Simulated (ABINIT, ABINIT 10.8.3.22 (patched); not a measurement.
# H (I4/mmm): G0W0 with ABINIT, start to end

How does a plane-wave GW calculation on H (I4/mmm) run from the first input to the gap?

Main program and level: ABINIT 10.8.3.22 (patched build); PBEsol and many-body steps on it, plane waves.

## (1) The starting structure

Symmetry: I4/mmm, No. 139, tetragonal system. Conventional cell: a = 4.318 Å, b = 4.318 Å, c = 3.707 Å, α = 90.00°, β = 90.00°, γ = 90.00°. Nearest to H lie 1 H at 0.74 Å.

Structure file:

```cif
data_structure
_symmetry_space_group_name_H-M 'P 1'
_symmetry_Int_Tables_number 1
_cell_length_a 3.5718
_cell_length_b 3.5718
_cell_length_c 3.5718
_cell_angle_alpha 105.619
_cell_angle_beta 105.619
_cell_angle_gamma 117.485
_cell_volume 34.56
loop_
_atom_site_label
_atom_site_type_symbol
_atom_site_fract_x
_atom_site_fract_y
_atom_site_fract_z
_atom_site_occupancy
H1 H 0.89995 0.89995 0.00000 1
H2 H 0.10005 0.10005 0.00000 1
```

The cell and positions are those that the Materials Project relaxed with its own functionals (PBE, PBE+U or r2SCAN), kept fixed.

## (2) Ground state

This step: ABINIT 10.8.3.22 (patched build); DFT, PBEsol, plane waves, norm-conserving pseudopotentials.

The ground-state density comes first.

Contents of run.abi:

```
acell 3*1.0 Angstrom
rprim 
  -2.159025810000 2.159025810000 1.853359060000
  2.159025810000 -2.159025810000 1.853359060000
  2.159025810000 2.159025810000 -1.853359060000
ntypat 1
znucl 1
natom 2
typat 1 1
xred 
  0.899945560000 0.899945560000 0.000000000000
  0.100054440000 0.100054440000 0.000000000000
pp_dirpath "pseudos"
pseudos "H.upf"
ecut 32
ngkpt 8 8 8
nshiftk 1
shiftk 0 0 0
kptopt 1
chksymbreak 0
nband 6
occopt 1
tolvrs 1e-10
nstep 60
prtwf 0
optforces 0
optstress 0
indata_prefix "in"
outdata_prefix "out"
tmpdata_prefix "tmp"
```

Started as:

```console
> abinit run.abi > log
```

Numbers of over 12 decimals in the logs are rounded to 6 here.

The log of the run:

```text
.Version 10.8.3.22 of ABINIT. v10.8.2 released Aug 2026.

 Symmetries : space group I4/m m m (#139); Bravais tI (body-center tetrag.)
================================================================================
 Values of the parameters that define the memory need of the present run
     intxc =       0    ionmov =       0      iscf =       7    lmnmax =       3
     lnmax =       3     mgfft =      36  mpssoang =       2    mqgrid =    3001
     natom =       2  nloc_mem =       1    nspden =       1   nspinor =       1
    nsppol =       1      nsym =      16    n1xccc =       0    ntypat =       1
    occopt =       1   xclevel =       2
-    mband =           6        mffmem =           1         mkmem =          59
       mpw =        2029          nfft =       46656          nkpt =          59
================================================================================
  Rough estimation (10% accuracy) of disk space for files :
================================================================================

--------------------------------------------------------------------------------
------------- Echo of variables that govern the present computation ------------
--------------------------------------------------------------------------------
 -outvars: echo values of preprocessed input variables --------
            acell      1.8897261259E+00  1.8897261259E+00  1.8897261259E+00 Bohr

      chksymbreak           0
             ecut      3.20000000E+01 Hartree
-          fftalg         112

              ixc     -116133
              kpt      0.00000000E+00  0.00000000E+00  0.00000000E+00
                       1.25000000E-01  0.00000000E+00  0.00000000E+00
                       2.50000000E-01  0.00000000E+00  0.00000000E+00
                       3.75000000E-01  0.00000000E+00  0.00000000E+00
                       5.00000000E-01  0.00000000E+00  0.00000000E+00
                       1.25000000E-01  1.25000000E-01  0.00000000E+00
                       2.50000000E-01  1.25000000E-01  0.00000000E+00
                       3.75000000E-01  1.25000000E-01  0.00000000E+00
                       5.00000000E-01  1.25000000E-01  0.00000000E+00
   [... 39 further rows ...]
                       5.00000000E-01  5.00000000E-01  2.50000000E-01
                      -3.75000000E-01  5.00000000E-01  2.50000000E-01
                       outvar_i_n : Printing only first  50 k-points.
         kptrlatt        8    0    0      0    8    0      0    0    8
          kptrlen      5.39977256E+01
P           mkmem          59
            natom           2
            nband           6
            ngfft          36      36      36
             nkpt          59
            nstep          60
             nsym          16
           ntypat           1
              occ      2.000000  0.000000  0.000000  0.000000  0.000000  0.000000
        optforces           0
        optstress           0
            prtwf           0
            rprim     -2.1590258100E+00  2.1590258100E+00  1.8533590600E+00
[...]
spgroup         139

           tolvrs      1.00000000E-10

             xred      8.9994556000E-01  8.9994556000E-01 -3.2122723544E-18
[...]
znucl        1.00000

================================================================================

 chkinp: Checking input parameters for consistency.

================================================================================
== DATASET  1 ==================================================================
-   mpi_nproc: 1, omp_nthreads: -1 (-1 if OMP is not activated)

--- !DatasetInfo
iteration_state: {dtset: 1, }
dimensions: {natom: 2, nkpt: 59, mband: 6, nsppol: 1, nspinor: 1, nspden: 1, mpw: 2029, }
cutoff_energies: {ecut:  32.0, pawecutdg:  -1.0, }
electrons: {nelect:   2.00000000E+00, charge:   0.00000000E+00, occopt:   1.00000000E+00, tsmear:   1.00000000E-02, }

 Real(R)+Recip(G) space primitive vectors, cartesian coordinates (Bohr,Bohr^-1):
 R(1)= -4.0799675  4.0799675  3.5023410  G(1)=  0.0000000  0.1225500  0.1427617
 R(2)=  4.0799675 -4.0799675  3.5023410  G(2)=  0.1225500  0.0000000  0.1427617
 R(3)=  4.0799675  4.0799675 -3.5023410  G(3)=  0.1225500  0.1225500  0.0000000
 Unit cell volume ucvol=  2.3320176E+02 bohr^3
 Angles (23,13,12)=  1.05619281E+02  1.05619281E+02  1.17484728E+02 degrees

 getcut: wavevector=  0.0000  0.0000  0.0000  ngfft=  36  36  36
         ecut(hartree)=     32.000   => boxcut(ratio)=   2.09487

--- Pseudopotential description ------------------------------------------------
- H Generated using ONCVPSP code by D. R. Hamann
-  1.00000   1.00000  180301                  znucl, zion, pspdat
12 -116133 1 -1 1180                          pspcod,pspxc,lmax,lloc,mmax
     nproj     2     1
  pspatm : epsatm=    0.35585368
         --- l  ekb(1:nproj) -->
             0   -1.674911   -0.523609
             1   -0.494138
 pspatm: atomic psp has been read  and splines computed

   1.42341470E+00                                ecore*ucvol(ha*bohr**3)
--------------------------------------------------------------------------------

_setup2: Arith. and geom. avg. npw (full set) are    2016.381    2016.367

================================================================================

--- !BeginCycle
iteration_state: {dtset: 1, }
solver: {iscf: 7, nstep: 60, nline: 4, wfoptalg: 0, }
tolerances: {tolvrs: 1.00E-10, }

     iter   Etot(hartree)      deltaE(h)  residm     vres2
 ETOT  1  -1.140296    -1.140E+00 1.198E-02 7.362E+01
 ETOT  2  -1.147400    -7.104E-03 7.461E-05 3.785E+00
 ETOT  3  -1.147435    -3.460E-05 4.847E-05 3.101E-01
 ETOT  4  -1.147439    -4.145E-06 2.757E-05 4.804E-03
 ETOT  5  -1.147439    -6.965E-08 1.615E-05 6.870E-05
 ETOT  6  -1.147439    -7.610E-10 8.895E-06 1.260E-06
 ETOT  7  -1.147439    -7.262E-12 5.019E-06 6.602E-08
 ETOT  8  -1.147439    -6.259E-13 2.742E-06 9.761E-10
 ETOT  9  -1.147439    -1.288E-14 1.539E-06 2.664E-11

 At SCF step    9       vres2   =  2.66E-11 < tolvrs=  1.00E-10 =>converged.

--- !ResultsGS
iteration_state: {dtset: 1, }
comment   : Summary of ground state results
lattice_vectors:
- [ -4.0799675,   4.0799675,   3.5023410, ]
- [  4.0799675,  -4.0799675,   3.5023410, ]
- [  4.0799675,   4.0799675,  -3.5023410, ]
lattice_lengths: [   6.74972,    6.74972,    6.74972, ]
lattice_angles: [105.619, 105.619, 117.485, ] # degrees, (23, 13, 12)
lattice_volume:   2.3320176E+02
convergence: {deltae: -1.288E-14, res2:  2.664E-11, residm:  1.539E-06, diffor:  0.000E+00, }
etotal    :  -1.14743899E+00
entropy   :   0.00000000E+00
fermie    :  -3.27132083E-01
cartesian_stress_tensor: null
pressure_GPa: null
xred      :
- [  8.9995E-01,   8.9995E-01,  -3.2123E-18,  H]
- [  1.0005E-01,   1.0005E-01,  -3.5714E-19,  H]
cartesian_forces: null
force_length_stats: {min: null, max: null, mean: null, }

 Integrated electronic density in atomic spheres:
 ------------------------------------------------
 Atom  Sphere_radius  Integrated_density
    1        2.00000          1.49016409
    2        2.00000          1.49016409
================================================================================

 ----iterations are completed or convergence reached----

 Mean square residual over all n,k,spin=   52.467E-10; max=  15.394E-07
 reduced coordinates (array xred) for    2 atoms
       0.899945560000      0.899945560000     -0.000000000000
       0.100054440000      0.100054440000     -0.000000000000
 rms dE/dt=  0.0000E+00; max dE/dt=  0.0000E+00; dE/dt below (all hartree)
    1       0.000000000000      0.000000000000      0.000000000000
    2       0.000000000000      0.000000000000      0.000000000000

 cartesian coordinates (angstrom) at end:
    1     -0.000000     0.000000     3.335845
    2     -0.000000    -0.000000     0.370874
 length scales=  1.889726125908  1.889726125908  1.889726125908 bohr
              =  1.000000000000  1.000000000000  1.000000000000 angstroms
 prteigrs : about to open file out_EIG
 Fermi (or HOMO) energy (hartree) =  -0.32713   Average Vxc (hartree)=  -0.15907
 Eigenvalues (hartree) for nkpt=  59  k points:
 kpt#   1, nband=  6, wtk=  0.00195, kpt=  0.0000  0.0000  0.0000 (reduced coord)
  -0.36881    0.10771    0.26006    0.39869    0.39869    0.48380
 prteigrs : prtvol=0 or 1, do not print more k-points.

--- !EnergyTerms
iteration_state     : {dtset: 1, }
comment             : Components of total free energy in Hartree
kinetic             :  1.09823837846094E+00
hartree             :  4.62748105897166E-01
xc                  : -6.67194485327845E-01
Ewald energy        : -2.05833199613737E-01
psp_core            :  6.10379052992845E-03
local_psp           : -1.64697654108780E+00
non_local_psp       : -1.94525042051781E-01
total_energy        : -1.14743899319312E+00
total_energy_eV     : -3.12234056374776E+01
band_energy         : -6.81874575089940E-01

== END DATASET(S) ==============================================================
================================================================================

 -outvars: echo values of variables after computation  --------
           etotal     -1.1474389932E+00
            nband           6
             nkpt          59
          spgroup         139
 [... the other variables as echoed above ...]

 Calculation completed.
```

Run time: 13 s. Hardware: 1 MPI rank of Intel Xeon 6975P-C (Granite Rapids), shared host; peak memory 0.08 GiB.

This step gave:

```yaml
total_energy: -31.22 eV
gap: 9.439 eV
k_of_the_valence_top: 0.5, 0.5, 0.5
k_of_the_conduction_bottom: 0.5, 0, 0
least_direct_gap: 9.657 eV
```

The gap is indirect, with the least direct gap 0.22 eV higher.

(Part 1 of 3 ends here.)

[Paths, hosts, dates, memory and timing lines, banners, echoed tables and standing remarks are left out of the program output.]

[Logs are printed without paths, hosts, clocks, repeated set-up lines and the standing remarks that a program may print on its own settings, such as how far it seeks lower states.]

[Runs of the session that timed out or met a known fault of the program may be left out.]

[Hosts, paths, dates, database ids (printed as entryN), source tags and the programs' standing remarks are cut or masked in the printed files.]

[G0W0 gaps are taken among the corrected bands and points alone; a level outside them can change the order at an edge.]

[Where the unnamed code stands beside ABINIT at settings called matched, ABINIT's density can come from a denser mesh and the files from another edition; pairs whose starting gaps differed by over 0.03 eV were left out, so agreement reads better than it is.]
